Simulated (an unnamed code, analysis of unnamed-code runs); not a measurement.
# Li₃VO₄ (Pmn2_1):V_O (site 2) (+1), one setting at a time

Aim: to see which settings move the excitation energy of V_O (site 2) in Li₃VO₄ (Pmn2_1) at charge +1, by how much and at what price.

Plane-wave PAW DFT in the unnamed code at the zone centre of each supercell. One electron is moved between two levels of one spin (ΔSCF); ground and excited state are relaxed, and both are solved on the line between the minima. Times come from shared hosts of several kinds and count the ground-state single point, the excited relaxation and the points of the line. Some times hold points that did not converge. These are calculated values, not measurements.

The structures are local minima reached from one kind of start; other sites or distortions can lie lower, and none is compared here.

## (1) Size of the cell

Images of the defect overlap, and the zone centre samples the host's bands coarsely; both fade as cells grow, though unevenly, since the sampling depends on the cell's shape. All at LDA, 420 eV.

| host atoms (repeat) | relaxed energy (eV) | up (eV) | down (eV) | ΔQ (amu½ Å) | S | wall time × threads | note |
| --- | --- | --- | --- | --- | --- | --- | --- |
| 32 (7.2 Å) | 1.316 | 1.592 | 1.048 | 1.82 | - | 49 s × 4, 16 points |  |
| 64 (9.5 Å) | 1.312 | 1.575 | 1.055 | 1.75 | - | 2.3 min × 4, 16 points |  |
| 128 (9.6 Å) | 1.302 | 1.565 | 1.045 | 1.81 | - | 30 min × 4, 16 points |  |
| 256 (14.4 Å) | 1.298 | 1.571 | 0.984 | 3.18 | 19.92 | 96 s (GPU), 10 points | much other ΔQ, not compared |

Over cells of 32 to 128 atoms the excitation energy lies between 1.302 and 1.316 eV, ends at 1.302 and is within about 0.02 eV of the last value from 32 atoms on.

## (2) Functional

Each functional has its own host cell and relaxed structures. 64 host atoms. r2SCAN runs at 500 eV.

| functional | relaxed energy (eV) | up (eV) | down (eV) | ΔQ (amu½ Å) | S | wall time × threads | note |
| --- | --- | --- | --- | --- | --- | --- | --- |
| r2SCAN | 1.257 | 1.488 | 1.044 | 1.32 | 6.77 | 9.4 min × 4, 16 points |  |
| LDA | 1.312 | 1.575 | 1.055 | 1.75 | - | 2.3 min × 4, 16 points |  |
| PBEsol | 1.318 | 1.569 | 1.083 | 1.44 | 7.73 | 4.8 min × 4, 10 points |  |

The functionals span 0.061 eV, from r2SCAN (1.257) to PBEsol (1.318).

## (3) Summary of results

| Quantity | Value |
| --- | --- |
| excitation energy, largest cell compared (128 atoms, LDA) | 1.302 eV |
| spread over these functionals, unmarked rows | 0.061 eV |

In words: Among the unmarked rows shown, the excitation energy spans, largest first: the local or semilocal functional (0.061 eV) and the cell (size and shape) (0.014 eV). Each range rests on a few rows, one of which can set it, so near ranges are not ranked by this. With the marked rows counted, the ranges are: size of the cell 0.019 eV; the order can then change. S is the Huang–Rhys factor of the ground-state curve, from a fit with one mode; it is left blank where a test flagged a change of state along the line, and that test can miss small changes or flag harmless ones. One determinant. No multiplets, no spin–orbit coupling. Marked rows are left out of the comparisons; which of the structures lies lower wasn't compared. 6 more set-ups of this series ran and are not shown (cell of 96 atoms, cutoff 280, cutoff 340, cutoff 700, ladder hybrids, cutoff 520): failed, did not pass the tests of state used here, repeated a row, stood alone in its kind, or finished and is held back. With them the ranges can be wider and the order can change.

Wall times in the study that this comes from, which may hold more runs than are used here (unnamed code), on shared hosts:

| run | level | formula | atoms | charge | k-mesh | cutoff | hardware | runs | wall time |
| --- | --- | --- | --- | --- | --- | --- | --- | --- | --- |
| cell relaxation | PBEsol | Li3VO4 | 16 | 0 | 5×5×6 | 420 eV | 4 threads of Arm Neoverse V2 | 1 | 51 s |
| relaxation of atoms | PBEsol, spin-polarised | Li24V8O31 | 63 | +1 | 1×1×1 | 420 eV | 4 threads of Arm Neoverse V1 | 1 | 77 s |
| relaxation of atoms | PBEsol | Li3VO4 | 64 | 0 | 1×1×1 | 420 eV | 4 threads of Arm Neoverse V1 | 1 | 16 s |
| SCF and fields at the nuclei, from a saved state | PBEsol, spin-polarised | Li24V8O31 | 63 | +1 | 1×1×1 | 420 eV | 4 threads of Arm Neoverse V1 | 1 | 15 s |
| SCF, from a saved state | PBEsol | Li24V8O31 | 63 | 0 | 1×1×1 | 420 eV | 4 threads of Arm Neoverse V1 | 1 | 7.9 s |
| write-host-input (post-processing) | PBEsol | Li3VO4 | 16 | 0 | – | – | 4 threads of Arm Neoverse V1 | 1 | 0.54 s |
| SCF | PBEsol | Li3VO4 | 64 | 0 | 1×1×1 | 420 eV | 4 threads of Arm Neoverse V1 | 1 | 8.8 s |
| SCF and bands | PBEsol | Li3VO4 | 16 | 0 | 5×5×6 | 420 eV | 4 threads of Arm Neoverse V1 | 1 | 63 s |
| place-levels (post-processing) | PBEsol | Li24V8O31 | 63 | 0 | – | – | 4 threads of Arm Neoverse V1 | 1 | 0.17 s |
| SCF, from a saved state | PBEsol, spin-polarised | Li24V8O31 | 63 | +1 | 1×1×1 | 420 eV | 4 threads of Arm Neoverse V1 | 12 | 3.8 to 29 s each |
| relaxation of atoms, from a saved state | PBEsol, spin-polarised | Li24V8O31 | 63 | +1 | 1×1×1 | 420 eV | 4 threads of Arm Neoverse V1 | 1 | 95 s |
| DFPT phonons | PBEsol | Li3VO4 | 16 | 0 | 4×5×5 | 420 eV | 4 threads of Intel Xeon 6975P-C (Granite Rapids) | 1 | 4.5 min |
| SCF | PBEsol | Li3VO4 | 16 to 64 | 0 | 1×1×1 to 5×5×6 | 420 eV | 4 threads of Intel Xeon 6975P-C (Granite Rapids) | 2 | 2.2 to 4.3 s each |
| relaxation of atoms | PBEsol | Li3VO4 | 64 | 0 | 1×1×1 | 420 eV | 4 threads of Intel Xeon 6975P-C (Granite Rapids) | 1 | 12 s |
| SCF | LDA | Li3VO4; Li24V8O31; Li12V4O15 | 16 to 128 | 0 | 1×1×1 to 5×5×6 | 420 eV to 520 eV | 4 threads of Intel Xeon 6975P-C (Granite Rapids) | 10 | 1.1 to 6.2 s each |
| relaxation of atoms | LDA | Li3VO4 | 32 to 128 | 0 | 1×1×1 | 420 eV to 520 eV | 4 threads of Intel Xeon 6975P-C (Granite Rapids) | 6 | 2.7 to 32 s each |
| relaxation of atoms | LDA, spin-polarised | Li24V8O31; Li12V4O15 | 31 to 63 | +1 | 1×1×1 | 420 eV to 520 eV | 4 threads of Intel Xeon 6975P-C (Granite Rapids) | 3 | 9.2 to 38 s each |
| SCF and fields at the nuclei | LDA, spin-polarised | Li24V8O31; Li12V4O15 | 31 to 63 | +1 | 1×1×1 | 420 eV to 520 eV | 4 threads of Intel Xeon 6975P-C (Granite Rapids) | 3 | 5.3 to 16 s each |
| write-host-input (post-processing) | LDA | Li3VO4 | 16 | 0 | – | – | 4 threads of Intel Xeon 6975P-C (Granite Rapids) | 5 | 0.31 to 0.37 s each |
| SCF and bands | LDA | Li3VO4 | 16 | 0 | 5×5×6 | 420 eV to 520 eV | 4 threads of Intel Xeon 6975P-C (Granite Rapids) | 3 | 24 to 32 s each |
| place-levels (post-processing) | LDA | Li24V8O31; Li12V4O15 | 31 to 63 | 0 | – | – | 4 threads of Intel Xeon 6975P-C (Granite Rapids) | 3 | 0.11 to 0.14 s each |
| SCF, from a saved state | LDA, spin-polarised | Li24V8O31; Li12V4O15 | 31 to 63 | +1 | 1×1×1 | 420 eV to 520 eV | 4 threads of Intel Xeon 6975P-C (Granite Rapids) | 56 | 0.63 to 15 s each |
| relaxation of atoms, from a saved state | LDA, spin-polarised | Li24V8O31; Li12V4O15 | 31 to 63 | +1 | 1×1×1 | 420 eV to 520 eV | 4 threads of Intel Xeon 6975P-C (Granite Rapids) | 3 | 11 to 54 s each |
| cell relaxation | LDA | Li3VO4 | 16 | 0 | 5×5×6 | 420 eV | 4 threads of Intel Xeon Platinum 8559C (Emerald Rapids) | 1 | 30 s |
| SCF | LDA | Li3VO4 | 16 to 32 | 0 | 1×1×1 to 5×5×6 | 420 eV | 4 threads of Intel Xeon Platinum 8559C (Emerald Rapids) | 2 | 0.62 to 3.8 s each |
| relaxation of atoms | LDA | Li3VO4 | 32 | 0 | 1×1×1 | 420 eV | 4 threads of Intel Xeon Platinum 8559C (Emerald Rapids) | 1 | 2.9 s |
| relaxation of atoms | LDA, spin-polarised | Li48V16O63 | 127 | +1 | 1×1×1 | 420 eV | 4 threads of Arm Neoverse V1 | 1 | 5.5 min |
| write-host-input (post-processing) | LDA | Li3VO4 | 16 | 0 | – | – | 4 threads of Arm Neoverse V1 | 2 | 0.53 to 0.66 s each |
| relaxation of atoms | LDA | Li3VO4 | 16 | 0 | 2×2×2 | 420 eV | 4 threads of Arm Neoverse V1 | 1 | 3.7 s |
| SCF and fields at the nuclei | LDA, spin-polarised | Li48V16O63 | 127 | +1 | 1×1×1 | 420 eV | 4 threads of Arm Neoverse V1 | 1 | 1.8 min |
| SCF | LDA | Li48V16O63 | 127 | 0 | 1×1×1 | 420 eV | 4 threads of Arm Neoverse V1 | 1 | 37 s |
| SCF and bands | LDA | Li3VO4 | 16 | 0 | 2×2×2 | 420 eV | 4 threads of Arm Neoverse V1 | 1 | 58 s |
| place-levels (post-processing) | LDA | Li48V16O63 | 127 | 0 | – | – | 4 threads of Arm Neoverse V1 | 1 | 0.29 s |
| SCF, from a saved state | LDA, spin-polarised | Li48V16O63 | 127 | +1 | 1×1×1 | 420 eV | 4 threads of Arm Neoverse V1 | 18 | 16 s to 2.7 min each |
| relaxation of atoms, from a saved state | LDA, spin-polarised | Li48V16O63 | 127 | +1 | 1×1×1 | 420 eV | 4 threads of Arm Neoverse V1 | 1 | 7.4 min |
| cell relaxation | r2SCAN | Li3VO4 | 16 | 0 | 5×5×6 | 500 eV | 4 threads of Intel Xeon Platinum 8488C (Sapphire Rapids) | 1 | 55 s |
| SCF | r2SCAN | Li3VO4 | 16 to 64 | 0 | 1×1×1 to 5×5×6 | 500 eV | 4 threads of Intel Xeon Platinum 8488C (Sapphire Rapids) | 3 | 4.7 to 11 s each |
| relaxation of atoms | r2SCAN | Li3VO4 | 64 | 0 | 1×1×1 | 500 eV | 4 threads of Intel Xeon Platinum 8488C (Sapphire Rapids) | 3 | 14 to 31 s each |
| relaxation of atoms | r2SCAN, spin-polarised | Li24V8O31 | 63 | +1 | 1×1×1 | 500 eV | 4 threads of Intel Xeon Platinum 8488C (Sapphire Rapids) | 1 | 2 min |
| write-host-input (post-processing) | r2SCAN | Li3VO4 | 16 | 0 | – | – | 4 threads of Intel Xeon Platinum 8488C (Sapphire Rapids) | 2 | 0.51 to 0.55 s each |
| SCF and fields at the nuclei, from a saved state | r2SCAN, spin-polarised | Li24V8O31 | 63 | +1 | 1×1×1 | 500 eV | 4 threads of Intel Xeon Platinum 8488C (Sapphire Rapids) | 1 | 21 s |
| SCF, from a saved state | r2SCAN | Li24V8O31 | 63 | 0 | 1×1×1 | 500 eV | 4 threads of Intel Xeon Platinum 8488C (Sapphire Rapids) | 1 | 13 s |
| SCF and bands | r2SCAN | Li3VO4 | 16 | 0 | 5×5×6 | 500 eV | 4 threads of Intel Xeon Platinum 8488C (Sapphire Rapids) | 1 | 51 s |
| place-levels (post-processing) | r2SCAN | Li24V8O31 | 63 | 0 | – | – | 4 threads of Intel Xeon Platinum 8488C (Sapphire Rapids) | 1 | 0.18 s |
| SCF, from a saved state | r2SCAN, spin-polarised | Li24V8O31 | 63 | +1 | 1×1×1 | 500 eV | 4 threads of Intel Xeon Platinum 8488C (Sapphire Rapids) | 16 | 4.6 to 39 s each |
| relaxation of atoms, from a saved state | r2SCAN, spin-polarised | Li24V8O31 | 63 | +1 | 1×1×1 | 500 eV | 4 threads of Intel Xeon Platinum 8488C (Sapphire Rapids) | 1 | 2.5 min |
| SCF | LDA | Li3VO4 | 16 to 64 | 0 | 1×1×1 to 5×5×6 | 420 eV | 4 threads of Intel Xeon Platinum 8259CL at 2.50GHz (Skylake/Cascade Lake) | 2 | 2.9 to 11 s each |
| relaxation of atoms | LDA | Li3VO4 | 64 | 0 | 1×1×1 | 420 eV | 4 threads of Intel Xeon Platinum 8259CL at 2.50GHz (Skylake/Cascade Lake) | 1 | 14 s |
| cell relaxation | LDA | Li3VO4 | 16 | 0 | 5×5×6 | 420 eV | 1 × NVIDIA GB200 with 12 threads of Arm Neoverse V2 | 1 | 5.8 s |
| DFPT phonons | PBEsol | Li3VO4 | 16 | 0 | 4×5×5 | 420 eV | 1 × NVIDIA GB200 with 12 threads of Arm Neoverse V2 | 1 | 15 s |
| SCF | LDA | Li3VO4; Li96V32O127 | 16 to 256 | 0 | 1×1×1 to 5×5×6 | 420 eV | 1 × NVIDIA GB200 with 12 threads of Arm Neoverse V2 | 4 | 1.6 to 3.5 s each |
| relaxation of atoms | LDA | Li3VO4 | 32 to 256 | 0 | 1×1×1 to 2×2×2 | 420 eV | 1 × NVIDIA GB200 with 12 threads of Arm Neoverse V2 | 3 | 1.8 to 10 s each |
| relaxation of atoms | LDA, spin-polarised | Li96V32O127 | 255 | +1 | 1×1×1 | 420 eV | 1 × NVIDIA GB200 with 12 threads of Arm Neoverse V2 | 1 | 21 s |
| write-host-input (post-processing) | LDA | Li3VO4 | 16 | 0 | – | – | 12 threads of Arm Neoverse V2 | 2 | 0.47 to 0.57 s each |
| SCF and fields at the nuclei | LDA, spin-polarised | Li96V32O127 | 255 | +1 | 1×1×1 | 420 eV | 1 × NVIDIA GB200 with 12 threads of Arm Neoverse V2 | 1 | 19 s |
| SCF and bands | LDA | Li3VO4 | 16 | 0 | 5×5×6 | 420 eV | 1 × NVIDIA GB200 with 12 threads of Arm Neoverse V2 | 1 | 2.8 s |
| place-levels (post-processing) | LDA | Li96V32O127 | 255 | 0 | – | – | 12 threads of Arm Neoverse V2 | 1 | 0.37 s |
| SCF, from a saved state | LDA, spin-polarised | Li96V32O127 | 255 | +1 | 1×1×1 | 420 eV | 1 × NVIDIA GB200 with 12 threads of Arm Neoverse V2 | 12 | 3.7 to 7.6 s each |
| relaxation of atoms, from a saved state | LDA, spin-polarised | Li96V32O127 | 255 | +1 | 1×1×1 | 420 eV | 1 × NVIDIA GB200 with 12 threads of Arm Neoverse V2 | 1 | 35 s |

Each time is that of one step. Some steps read the files of earlier runs, which need not all be listed here.

[Hosts, paths, dates, database ids (printed as entryN), source tags and the programs' standing remarks are cut or masked in the printed files.]
